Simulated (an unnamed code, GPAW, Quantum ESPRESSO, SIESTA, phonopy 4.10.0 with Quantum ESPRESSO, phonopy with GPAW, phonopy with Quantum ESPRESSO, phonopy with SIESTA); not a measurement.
# CsCl (Pm-3m): modes at Γ in several programs

Aim: the zone-centre modes of CsCl (Pm-3m) from the forces on displaced atoms, in more than one program.

Main program and level: Quantum ESPRESSO 7.5; DFT LDA, plane waves, GBRV ultrasoft pseudopotentials (first level).

## Step 1: The starting structure

The structure is cubic, space group Pm-3m (No. 221). Conventional cell: a = 4.123 Å, b = 4.123 Å, c = 4.123 Å, α = 90.00°, β = 90.00°, γ = 90.00°. Cs has 8 Cl at 3.57 Å nearest. Nearest to Cl lie 8 Cs at 3.57 Å. Farther neighbours and most contacts between anions are not listed.

## Step 2: A probe with smearing

A cheap run with smearing and empty bands tells whether the crystal has a gap, which sets the smearing width and the k meshes later on.

This step: DFT LDA, scalar-relativistic, plane waves, PAW; PAW set soft_1 (unnamed code).

input.yaml reads:

```yaml
crystal:
  lattice:
    - [4.123, 0.0, 0.0]
    - [0.0, 4.123, 0.0]
    - [0.0, 0.0, 4.123]
  atoms:
    - { symbol: Cs, position: [0.0, 0.0, 0.0] }
    - { symbol: Cl, position: [0.5, 0.5, 0.5] }
kpoints:
  mp_grid: { grid: [4, 4, 4] }
hamiltonian:
  xc: lda
  pseudopotentials: { kind: paw, paw: { folder: soft_1 }, xc_functional: pbe }
scf:
  occupations: { method: gaussian, width: 0.1 }
output:
  forces: true
  stress: true
  eigenvalues: true
```

The run is started by

```bash
$ dft run input.yaml --threads 4 --pin off --max-ram 9216MiB --backend cpu --events-out ev --progress --plain --runs-dir out
```

Numbers of over 12 decimals in the logs are rounded to 6 here.

The log of the run:

```text
Engine: dft, x86_64-unknown-linux-gnu
Pseudopotentials: kind: paw
Pseudopotential: Cs, paw, valence charge 9, recommended cutoff 420 eV (normal), soft_1/Cs.paw
Pseudopotential: Cl, paw, valence charge 7, recommended cutoff 420 eV (normal), soft_1/Cl.paw
Functional definition: SPW92
  exchange = slater_x
  correlation = pw_c
Crystal: 2 atoms, lattice volume = 70.087 Å³
Basis set: ecut = 420 eV, 1357 PW (Γ)
Bands: 12, of which v1, the nominal top of the filled ones, is band 8 counted from 1 (7 counted from 0)
Symmetry: 48 space group operations
Space group: Pm-3m (ITA 221), of the structure as read, at distance tolerance 4.1e-5 Å
k-points: 10 of 64
Non-local potential: Cs, projectors of the file, l = 0: 3, l = 1: 2, l = 2: 2, l = 3: 2
Non-local potential: Cl, projectors of the file, l = 0: 2, l = 1: 2, l = 2: 1
PAW form: soft (Blöchl's): semilocal exchange-correlation on the pseudo side does not see the compensation charge
[...]
E_ewald      = -820.553834
  E_core_change = 0.461052  (= ΣΔE_core)
  E_smearing   = -0.000000  (= −TS)
  E_closure    = 0.000000  (closes the sum)
  Σ components = -6553.034754   (vs F -6553.034754, Δ=0.00e0)
--- Forces (eV/Å), atoms counted from 1 ---
  atom   1  Cs     0.00000000    -0.00000000     0.00000000
  atom   2  Cl     0.00000000    -0.00000000     0.00000000
  max |Σ_I F_I| component: 8.41e-30 eV/Å
--- Stress (GPa, compression-positive) ---
       -2.095110       0.000000       0.000000
       -0.000000      -2.095110       0.000000
        0.000000       0.000000      -2.095110
  P = ⅓ Tr σ = -2.0951 GPa (-20.951 kbar)
--- Band table (eV; the first three rows and the last of 10) ---
  k-point 0: bands = [... 4 lower, -3.0533, 2.7537, 2.7537, 2.7537, 7.5997, 7.8951, 7.8951, 12.7041]
  k-point 1: bands = [... 4 lower, -2.9793, 2.0561, 2.6341, 2.6341, 8.3001, 8.8375, 9.3264, 12.2780]
  k-point 2: bands = [... 4 lower, -2.9019, 1.5112, 2.5072, 2.5072, 8.9514, 10.1018, 11.2920, 11.4354]
  k-point 9: bands = [... 4 lower, -3.6109, 1.6036, 1.6036, 1.6036, 11.0923, 11.0923, 11.0923, 12.8814]
[key lines of the parts left out:]
SCF converged after 7 iterations
Free energy (F): -6553.034754 eV
Fermi energy:    5.177862 eV
```

Run time: 2.4 s. Hardware: 4 threads of Intel Xeon at 2.70GHz, shared host; peak memory 0.32 GiB; 1.6 s of CPU time.

Numbers from this step:

```yaml
pressure: -2.095 GPa
gap_on_the_k_mesh: 4.846 eV
volume_per_atom: 35.04 Å³
```

A gap of 4.8 eV opens on this mesh, so the crystal is taken as an insulator; the start stands at -2.1 GPa.

## Step 3: Relaxing the cell, Quantum ESPRESSO LDA

A level has its own equilibrium cell, which is sought here; levels that aren't relaxed below take the first one's cell. Plane waves with GBRV ultrasoft potentials: the basis doesn't move with the atoms and converges with the cutoff.

This step: DFT LDA, plane waves, GBRV ultrasoft pseudopotentials (Quantum ESPRESSO 7.5).

relax.py reads:

```python
import os
import numpy as np
from ase.io import read, write
from ase.calculators.espresso import Espresso, EspressoProfile
from ase.constraints import FixSymmetry
from ase.optimize import BFGS
from ase.filters import FrechetCellFilter

def calculator(label):
    return Espresso(profile=EspressoProfile(command='mpirun -n 4 pw.x -nk 4', pseudo_dir=os.path.abspath('pseudo')), directory=label,
                    pseudopotentials={'Cs': 'Cs.upf', 'Cl': 'Cl.upf'}, kpts=(6, 6, 6),
                    input_data=dict(ecutwfc=54.0, ecutrho=324.0, occupations='smearing', smearing='gaussian', degauss=0.002, conv_thr=1e-10,
                                    mixing_beta=0.7, electron_maxstep=200, tprnfor=True, tstress=True))

atoms = read('POSCAR')
atoms.set_constraint(FixSymmetry(atoms, symprec=1e-3))
atoms.calc = calculator('relax')
opt = BFGS(FrechetCellFilter(atoms), trajectory='relax.traj')
if not opt.run(fmax=0.002, steps=80):
    raise RuntimeError('relaxation not converged')
print('cell', atoms.cell.cellpar().round(4), 'volume per atom', round(atoms.get_volume() / len(atoms), 4))
```

POSCAR reads:

```
Cs Cl
 1.0000000000000000
     4.1230000000000002    0.0000000000000000    0.0000000000000000
     0.0000000000000000    4.1230000000000002    0.0000000000000000
     0.0000000000000000    0.0000000000000000    4.1230000000000002
 Cs  Cl 
   1   1
Direct
  0.0000000000000000  0.0000000000000000  0.0000000000000000
  0.5000000000000000  0.5000000000000000  0.5000000000000000
```

The run is started by

```bash
$ python relax.py
```

The log of the run:

```text
[clock times left out]
Step          Energy          fmax
BFGS:    0    -1314.467683        0.478034
BFGS:    1    -1314.477070        0.444212
BFGS:    2    -1314.524085        0.130062
BFGS:    3    -1314.527434        0.023132
BFGS:    4    -1314.527532        0.000943
cell [ 3.9628  3.9628  3.9628 90.     90.     90.    ] volume per atom 31.1148
```

Relaxation path:

```csv
step,energy less that of the first step (eV),volume (Å³)
1,0.0000,70.09
2,-0.0094,69.37
3,-0.0564,60.64
4,-0.0598,62.52
5,-0.0598,62.23
```

```csv
"conventional cell, symmetrised",before,after,change
a (Å),4.123,3.963,-3.9 %
b (Å),4.123,3.963,-3.9 %
c (Å),4.123,3.963,-3.9 %
volume (Å³/atom),35.04,31.11,-11.2 %
```

The relaxed structure:

```cif
data_structure
_symmetry_space_group_name_H-M 'P 1'
_symmetry_Int_Tables_number 1
_cell_length_a 3.9628
_cell_length_b 3.9628
_cell_length_c 3.9628
_cell_angle_alpha 90.000
_cell_angle_beta 90.000
_cell_angle_gamma 90.000
_cell_volume 62.23
loop_
_atom_site_label
_atom_site_type_symbol
_atom_site_fract_x
_atom_site_fract_y
_atom_site_fract_z
_atom_site_occupancy
Cs1 Cs 0.00000 0.00000 0.00000 1
Cl2 Cl 0.50000 0.50000 0.50000 1
```

Worked out from the results:

```yaml
volume_per_atom: 31.11 Å³
```

The cutoff is raised for this step, since the stress converges more slowly than the forces and a low one would shrink the cell.

## Step 4: Forces on displaced atoms, Quantum ESPRESSO LDA (own cell)

At the zone centre all cells move alike, so single atoms of the unit cell are moved, by 0.02 Å along the few directions that symmetry leaves unlike.

forces.py reads:

```python
import os
import numpy as np
from ase.io import read, write
from ase.calculators.espresso import Espresso, EspressoProfile
from glob import glob

def calculator(label):
    return Espresso(profile=EspressoProfile(command='mpirun -n 4 pw.x -nk 4', pseudo_dir=os.path.abspath('pseudo')), directory=label,
                    pseudopotentials={'Cs': 'Cs.upf', 'Cl': 'Cl.upf'}, kpts=(6, 6, 6),
                    input_data=dict(ecutwfc=40.0, ecutrho=240.0, occupations='smearing', smearing='gaussian', degauss=0.002, conv_thr=1e-10,
                                    mixing_beta=0.7, electron_maxstep=200, tprnfor=True, tstress=False))

forces = []
for name in sorted(glob('POSCAR-*')):
    atoms = read(name, format='vasp')
    atoms.calc = calculator(name.replace('POSCAR', 'disp'))
    forces.append(atoms.get_forces())
    print(name, 'energy', round(atoms.get_potential_energy(), 6), 'eV  largest force', round(float(abs(forces[-1]).max()), 5), 'eV/A', flush=True)
np.save('forces.npy', np.array(forces))
```

POSCAR reads:

```
Cs Cl
 1.0000000000000000
     3.9627694999999985    0.0000000000000000    0.0000000000000000
     0.0000000000000000    3.9627694999999985    0.0000000000000000
     0.0000000000000000    0.0000000000000000    3.9627694999999985
 Cs  Cl 
   1   1
Direct
  0.0000000000000000  0.0000000000000000  0.0000000000000000
  0.5000000000000000  0.5000000000000000  0.5000000000000000
```

displace.py reads:

```python
import phonopy
from phonopy.interface.calculator import read_crystal_structure, write_supercells_with_displacements

cell, info = read_crystal_structure('POSCAR', interface_mode='vasp')
ph = phonopy.Phonopy(cell, supercell_matrix=[1, 1, 1], primitive_matrix='P')
ph.generate_displacements(distance=0.02)
write_supercells_with_displacements('vasp', ph.supercell, ph.supercells_with_displacements)
ph.save('phonopy_disp.yaml')
print(len(ph.supercells_with_displacements), 'displaced supercells of', len(ph.supercell), 'atoms')
```

The run is started by

```bash
$ python displace.py
$ python forces.py
```

The log of the run:

```text
POSCAR-001 energy -1314.525551 eV  largest force 0.02576 eV/A
POSCAR-002 energy -1314.525574 eV  largest force 0.02575 eV/A
```

The largest force component is 0.026 eV/Å. The forces are taken at 40 Ry, well under the cutoff of the relaxation, so they carry a larger basis error.

## Step 5: Force constants by phonopy, Quantum ESPRESSO LDA (own cell)

Forces over shifts give the constants, symmetry fills in the rest, and the drift of the forces is removed so that the acoustic modes vanish at Γ.

phonons.py reads:

```python
import numpy as np
import phonopy

ph = phonopy.load('phonopy_disp.yaml', produce_fc=False, is_nac=False)
f = np.load('forces.npy')
ph.forces = f - f.mean(axis=1, keepdims=True)
ph.produce_force_constants()
ph.symmetrize_force_constants()
ph.run_qpoints([[0, 0, 0]])
print('THz', np.round(ph.qpoints.frequencies[0], 3))
ph.set_irreps([0, 0, 0], degeneracy_tolerance=0.05)
ph.show_irreps()
```

The run is started by

```bash
$ python phonons.py
```

The log of the run:

```text
THz [-0.    -0.     0.     3.354  3.354  3.354]

-------------------------------
  Irreducible representations
-------------------------------
q-point: [0. 0. 0.]
Point group: m-3m
Point group at q-point: m-3m

Original rotation matrices:

     1         2         3         4         5         6
 --------  --------  --------  --------  --------  --------
  1  0  0  -1  0  0   0 -1  0   0  1  0  -1  0  0   1  0  0
  0  1  0   0 -1  0   1  0  0  -1  0  0   0 -1  0   0  1  0
  0  0  1   0  0 -1   0  0  1   0  0 -1   0  0  1   0  0 -1

     7         8         9        10        11        12
 --------  --------  --------  --------  --------  --------
  0  1  0   0 -1  0   1  0  0  -1  0  0   0 -1  0   0  1  0
 -1  0  0   1  0  0   0 -1  0   0  1  0  -1  0  0   1  0  0
  0  0  1   0  0 -1   0  0 -1   0  0  1   0  0 -1   0  0  1

    13        14        15        16        17        18
 --------  --------  --------  --------  --------  --------
 -1  0  0   1  0  0   0  1  0   0 -1  0   0  0  1   0  0 -1
  0  1  0   0 -1  0   1  0  0  -1  0  0   1  0  0  -1  0  0
  0  0 -1   0  0  1   0  0 -1   0  0  1   0  1  0   0 -1  0

    19        20        21        22        23        24
 --------  --------  --------  --------  --------  --------
  0  0  1   0  0 -1   0  0  1   0  0 -1   0  0  1   0  0 -1
  0 -1  0   0  1  0  -1  0  0   1  0  0   0  1  0   0 -1  0
  1  0  0  -1  0  0   0 -1  0   0  1  0  -1  0  0   1  0  0

    25        26        27        28        29        30
 --------  --------  --------  --------  --------  --------
  0  0 -1   0  0  1   0  0 -1   0  0  1   0  0 -1   0  0  1
  1  0  0  -1  0  0   0 -1  0   0  1  0  -1  0  0   1  0  0
  0 -1  0   0  1  0  -1  0  0   1  0  0   0  1  0   0 -1  0

    31        32        33        34        35        36
 --------  --------  --------  --------  --------  --------
  0  0 -1   0  0  1   0  1  0   0 -1  0   1  0  0  -1  0  0
[...]
37        38        39        40        41        42
 --------  --------  --------  --------  --------  --------
[...]
43        44        45        46        47        48
 --------  --------  --------  --------  --------  --------
[...]
Transformation matrix:

 1.000  0.000  0.000
 0.000  1.000  0.000
 0.000  0.000  1.000

Rotation matrices after transformation matrix:

     E         i        C4        S4       C4^2       sgh
 --------  --------  --------  --------  --------  --------
[...]
C4        S4       C4^2       sgh       C2        sgd
 --------  --------  --------  --------  --------  --------
[...]
C4^2       sgh       C2        sgd       C3        S6
 --------  --------  --------  --------  --------  --------
[...]
C2        sgd       C3        S6        C4        S4
 --------  --------  --------  --------  --------  --------
[...]
C3        S6        C2        sgd       C3        S6
 --------  --------  --------  --------  --------  --------
[...]
C4        S4        C3        S6        C4        S4
 --------  --------  --------  --------  --------  --------
[...]
0  1  0   0 -1  0   0  0  1   0  0 -1   0  0  1   0  0 -1
  1  0  0  -1  0  0   1  0  0  -1  0  0   0 -1  0   0  1  0

    C3        S6        C2        sgd       C3        S6
 --------  --------  --------  --------  --------  --------
  0 -1  0   0  1  0  -1  0  0   1  0  0   0 -1  0   0  1  0
  0  0  1   0  0 -1   0  0  1   0  0 -1   0  0 -1   0  0  1
 -1  0  0   1  0  0   0  1  0   0 -1  0   1  0  0  -1  0  0

    C2        sgd       C3        S6        C4        S4
 --------  --------  --------  --------  --------  --------
 -1  0  0   1  0  0   0  1  0   0 -1  0   1  0  0  -1  0  0
  0  0 -1   0  0  1   0  0 -1   0  0  1   0  0 -1   0  0  1
  0 -1  0   0  1  0  -1  0  0   1  0  0   0  1  0   0 -1  0

Character table:

  1 (  -0.000): T1u
    ( 3,   0.0) ( 3, 180.0) ( 1,   0.0) ( 1, 180.0) ( 1, 180.0) ( 1,   0.0)
    ( 1,   0.0) ( 1, 180.0) ( 1, 180.0) ( 1,   0.0) ( 1, 180.0) ( 1,   0.0)
    ( 1, 180.0) ( 1,   0.0) ( 1, 180.0) ( 1,   0.0) ( 0,   0.0) ( 0,   0.0)
    ( 1, 180.0) ( 1,   0.0) ( 0,   0.0) ( 0,   0.0) ( 1,   0.0) ( 1, 180.0)
    ( 0,   0.0) ( 0,   0.0) ( 1, 180.0) ( 1,   0.0) ( 0,   0.0) ( 0,   0.0)
    ( 1,   0.0) ( 1, 180.0) ( 0,   0.0) ( 0,   0.0) ( 1,   0.0) ( 1, 180.0)
    ( 0,   0.0) ( 0,   0.0) ( 1, 180.0) ( 1,   0.0) ( 0,   0.0) ( 0,   0.0)
    ( 1, 180.0) ( 1,   0.0) ( 0,   0.0) ( 0,   0.0) ( 1,   0.0) ( 1, 180.0)

  4 (   3.354): T1u
    ( 3,   0.0) ( 3, 180.0) ( 1,   0.0) ( 1, 180.0) ( 1, 180.0) ( 1,   0.0)
    ( 1,   0.0) ( 1, 180.0) ( 1, 180.0) ( 1,   0.0) ( 1, 180.0) ( 1,   0.0)
    ( 1, 180.0) ( 1,   0.0) ( 1, 180.0) ( 1,   0.0) ( 0,   0.0) ( 0,   0.0)
    ( 1, 180.0) ( 1,   0.0) ( 0,   0.0) ( 0,   0.0) ( 1,   0.0) ( 1, 180.0)
    ( 0,   0.0) ( 0,   0.0) ( 1, 180.0) ( 1,   0.0) ( 0,   0.0) ( 0,   0.0)
    ( 1,   0.0) ( 1, 180.0) ( 0,   0.0) ( 0,   0.0) ( 1,   0.0) ( 1, 180.0)
    ( 0,   0.0) ( 0,   0.0) ( 1, 180.0) ( 1,   0.0) ( 0,   0.0) ( 0,   0.0)
    ( 1, 180.0) ( 1,   0.0) ( 0,   0.0) ( 0,   0.0) ( 1,   0.0) ( 1, 180.0)
```

Numbers from this step:

```
highest optical zone-centre mode (no LO-TO term) : 111.9 cm⁻¹
lowest optical zone-centre mode                  : 111.9 cm⁻¹
```

No LO-TO term; unit eigenvectors of the mass-weighted matrix. The modes at Γ (shares of kinetic energy by element, %):

```csv
mode,frequency (cm⁻¹),symmetry,Cs %,Cl %
1,0.0,T1u,79,21
2,0.0,T1u,79,21
3,0.0,T1u,79,21
4,111.9,T1u,21,79
5,111.9,T1u,21,79
6,111.9,T1u,21,79
```

Displacements in mode 6 (111.9 cm⁻¹), the largest set to 1:
```
Cs1  0.00  0.00 -0.27
Cl2  0.00  0.00  1.00
```

The lowest optical mode at Γ lies at 112 cm⁻¹.

## Step 6: The level's own cell, GPAW LDA

A level has its own equilibrium cell, which is sought here; levels that aren't relaxed below take the first one's cell. Plane waves don't move with the atoms and converge with the cutoff; the PAW setups add fixed atomic parts.

This step: DFT LDA, scalar-relativistic, plane waves, GPAW PAW setups (GPAW 26.7.0).

relax.py reads:

```python
import os
import numpy as np
from ase.io import read, write
from gpaw import GPAW, PW, FermiDirac
from ase.constraints import FixSymmetry
from ase.optimize import BFGS
from ase.filters import FrechetCellFilter

def calculator(label):
    return GPAW(mode=PW(650), xc='LDA', kpts={'size': (6, 6, 6), 'gamma': True}, occupations=FermiDirac(0.01),
                convergence={'forces': 1e-4, 'density': 1e-7}, maxiter=200, txt=label + '.txt')

atoms = read('POSCAR')
atoms.set_constraint(FixSymmetry(atoms, symprec=1e-3))
atoms.calc = calculator('relax')
opt = BFGS(FrechetCellFilter(atoms), trajectory='relax.traj')
if not opt.run(fmax=0.002, steps=80):
    raise RuntimeError('relaxation not converged')
print('cell', atoms.cell.cellpar().round(4), 'volume per atom', round(atoms.get_volume() / len(atoms), 4))
```

POSCAR is that of step 4.

The run is started by

```bash
$ mpirun -n 4 gpaw python relax.py
```

The log of the run:

```text
[clock times left out]
Step          Energy          fmax
BFGS:    0       -7.293068        0.040838
BFGS:    1       -7.293144        0.036439
BFGS:    2       -7.293547        0.000582
cell [ 3.9735  3.9735  3.9735 90.     90.     90.    ] volume per atom 31.3686
cell [ 3.9735  3.9735  3.9735 90.     90.     90.    ] volume per atom 31.3686
cell [ 3.9735  3.9735  3.9735 90.     90.     90.    ] volume per atom 31.3686
cell [ 3.9735  3.9735  3.9735 90.     90.     90.    ] volume per atom 31.3686
```

Relaxation path:

```csv
step,energy less that of the first step (eV),volume (Å³)
1,0.0000,62.23
2,-0.0001,62.28
3,-0.0005,62.74
```

```csv
"conventional cell, symmetrised",before,after,change
a (Å),3.963,3.974,+0.3 %
b (Å),3.963,3.974,+0.3 %
c (Å),3.963,3.974,+0.3 %
volume (Å³/atom),31.11,31.37,+0.8 %
```

The relaxed structure:

```xyz
2
Lattice="3.9735 0.0000 0.0000 0.0000 3.9735 0.0000 0.0000 0.0000 3.9735" Properties=species:S:1:pos:R:3 pbc="T T T"
Cs    0.0000    0.0000    0.0000
Cl    1.9868    1.9868    1.9868
```

Numbers from this step:

| Quantity | Value |
| --- | --- |
| volume per atom | 31.37 Å³ |

Its volume is 0.8 % above that of the first level. The cutoff is raised for this step, since the stress converges more slowly than the forces and a low one would shrink the cell.

## Step 7: Forces on displaced atoms, GPAW LDA (own cell)

forces.py reads:

```python
import os
import numpy as np
from ase.io import read, write
from gpaw import GPAW, PW, FermiDirac
from glob import glob
from ase.parallel import parprint, world

def calculator(label):
    return GPAW(mode=PW(600), xc='LDA', kpts={'size': (6, 6, 6), 'gamma': True}, occupations=FermiDirac(0.01),
                convergence={'forces': 1e-4, 'density': 1e-7}, maxiter=200, txt=label + '.txt')

forces = []
for name in sorted(glob('POSCAR-*')):
    atoms = read(name, format='vasp')
    atoms.calc = calculator(name.replace('POSCAR', 'disp'))
    forces.append(atoms.get_forces())
    parprint(name, 'energy', round(atoms.get_potential_energy(), 6), 'eV  largest force', round(float(abs(forces[-1]).max()), 5), 'eV/A', flush=True)
if world.rank == 0:
    np.save('forces.npy', np.array(forces))
```

POSCAR reads:

```
Cs Cl
 1.0000000000000000
     3.9735153000000007    0.0000000000000000    0.0000000000000000
     0.0000000000000000    3.9735153000000007    0.0000000000000000
     0.0000000000000000    0.0000000000000000    3.9735153000000007
 Cs  Cl 
   1   1
Direct
  0.0000000000000000  0.0000000000000000  0.0000000000000000
  0.5000000000000000  0.5000000000000000  0.5000000000000000
```

displace.py is that of step 4.

The run is started by

```bash
$ python displace.py
$ mpirun -n 4 gpaw python forces.py
```

The log of the run:

```text
POSCAR-001 energy -7.290709 eV  largest force 0.02563 eV/A
POSCAR-002 energy -7.290709 eV  largest force 0.02563 eV/A
```

Numbers from this step:

```
net force left over, by displaced cell : 0, 0 eV/Å
```

The largest force component is 0.026 eV/Å.

[end of part 1 of 2]

[Host names and launcher messages were left out of these logs when they were recorded.]

[Logs are printed without paths, hosts, clocks, repeated set-up lines and the standing remarks that a program may print on its own settings, such as how far it seeks lower states.]

[Hosts, paths, dates, database ids (printed as entryN), source tags and the programs' standing remarks are cut or masked in the printed files.]
